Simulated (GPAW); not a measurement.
Consider Rb2O (R-3m).

```xyz
3
Lattice="2.1625 1.2485 5.9390 -2.1625 1.2485 5.9390 0.0000 -2.4970 5.9390" Properties=species:S:1:pos:R:3 pbc="T T T"
Rb    0.0000    0.0000   13.1525
Rb    0.0000    0.0000    4.6645
O     0.0000    0.0000    0.0000
```

Absorber: atom 3, with 6 Rb at 2.80 Å (distorted octahedral, site symmetry -3m). Method: GPAW, LDA, full core hole (charged cell), 9-atom cell with 6.4 Å between holes, 3×3×3 k points, dipole transitions, Gaussian full width 0.9 eV up to 4 eV, rising linearly to 3.5 eV at 25 eV.

Q: Predict the near-edge structure at the O K edge.

Main maxima up to 24 eV above the zero (height): 1.8 eV (0.46), 3.6 eV (0.94), 5.2 eV (1.55), 7.7 eV (2.01), 11.4 eV (1.25), 14.4 eV (0.92) and 20.3 eV (1.06). A K edge sees empty p states on the absorber. The total-energy difference plus the lowest empty eigenvalue puts the zero at 530.79 eV. One term is added: -8.83 eV, since the hole is spin-paired here and a spin-polarised one costs that much less in the free atom (computed apart). The photon energy is then 521.96 eV. The functional and the charged cell's background leave an error in such absolute values: in the free atom LDA prices this hole 4.1 eV below PBE (computed apart), and PBE is itself good to a few eV.

The O K spectrum (energy from the lowest empty level; intensity scaled to a mean of 1 over the first 20 eV; polarised curves are means over the symmetry-equivalent atoms):

```
E (eV)  isotropic  ε ⊥ c  ε ∥ c
  -2.0       0.00   0.00   0.00
  -1.5       0.00   0.00   0.00
  -1.0       0.00   0.00   0.00
  -0.5       0.00   0.00   0.00
   0.0       0.01   0.01   0.01
   0.5       0.07   0.06   0.09
   1.0       0.22   0.15   0.37
   1.5       0.42   0.31   0.64
   2.0       0.43   0.40   0.48
   2.5       0.34   0.30   0.42
   3.0       0.65   0.42   1.12
   3.5       0.93   0.47   1.84
   4.0       0.86   0.46   1.64
   4.5       1.02   0.95   1.17
   5.0       1.50   1.71   1.09
   5.5       1.44   1.80   0.73
   6.0       1.16   1.37   0.72
   6.5       1.34   1.43   1.15
   7.0       1.76   1.87   1.53
   7.5       1.99   2.15   1.68
   8.0       1.96   2.07   1.76
   8.5       1.69   1.72   1.62
   9.0       1.34   1.37   1.28
   9.5       1.09   1.15   0.98
  10.0       1.01   1.09   0.85
  10.5       1.08   1.15   0.94
  11.0       1.21   1.25   1.13
  11.5       1.25   1.27   1.21
  12.0       1.16   1.17   1.12
  12.5       0.99   1.00   0.95
  13.0       0.87   0.89   0.83
  13.5       0.86   0.90   0.78
  14.0       0.90   0.96   0.77
  14.5       0.92   0.98   0.80
  15.0       0.89   0.90   0.85
  15.5       0.83   0.79   0.91
  16.0       0.78   0.69   0.97
  16.5       0.78   0.65   1.03
  17.0       0.81   0.67   1.10
  17.5       0.87   0.73   1.15
  18.0       0.93   0.81   1.17
  18.5       0.97   0.89   1.14
  19.0       1.01   0.98   1.08
  19.5       1.04   1.05   1.03
  20.0       1.06   1.09   1.00
  20.5       1.06   1.09   1.01
  21.0       1.05   1.05   1.03
  21.5       1.02   1.00   1.05
  22.0       0.99   0.95   1.06
  22.5       0.96   0.93   1.03
  23.0       0.95   0.93   0.99
  23.5       0.94   0.94   0.94
  24.0       0.95   0.98   0.89
  24.5       0.96   1.02   0.85
  25.0       0.98   1.06   0.83
  25.5       1.01   1.10   0.84
  26.0       1.04   1.13   0.86
  26.5       1.06   1.15   0.90
  27.0       1.07   1.14   0.93
  27.5       1.07   1.12   0.97
  28.0       1.05   1.08   1.00
  28.5       1.04   1.04   1.02
  29.0       1.02   1.01   1.04
  29.5       1.01   0.99   1.06
  30.0       1.01   0.98   1.06
  30.5       1.00   0.98   1.06
  31.0       0.99   0.96   1.04
  31.5       0.96   0.94   1.00
  32.0       0.92   0.90   0.95
```

The holes are only 6.4 Å apart, so the shape is probably not converged with cell size; no larger cell was run here. The mesh is coarse (0.35 Å⁻¹ between points), so small maxima may be mesh ripples. The structure is a computed Materials Project entry and may be a hypothetical form.

What the underlying runs cost (GPAW, LDA, Rb2O, cutoff 500 eV), all on 2 MPI ranks of Arm Neoverse V2, shared host:

| run | atoms | k-mesh | spectrum's k-mesh | empty bands | core hole | wall time |
| --- | --- | --- | --- | --- | --- | --- |
| SCF | 3 | 7×7×7 | – | – | – | 81 s |
| core-level spectrum | 9 | 2×2×2 | 3×3×3 | 174 | FCH | 3.7 min |

[Banner, clock and machine lines of the logs are left out without a mark of their own.]

[Logs are printed without paths, hosts, clocks, repeated set-up lines and the standing remarks that a program may print on its own settings, such as how far it seeks lower states.]

[Hosts, paths, dates, database ids (printed as entryN), source tags and the programs' standing remarks are cut or masked in the printed files.]

[Lists of maxima count a maximum above −3 eV only where it reaches 4 % of the highest in the window and stands out from its surroundings by 2 % of it (1.5 % where it reaches 55 %); shoulders and weaker maxima are passed over, and of the rest the first, up to two pre-edge ones and the few strongest are named.]
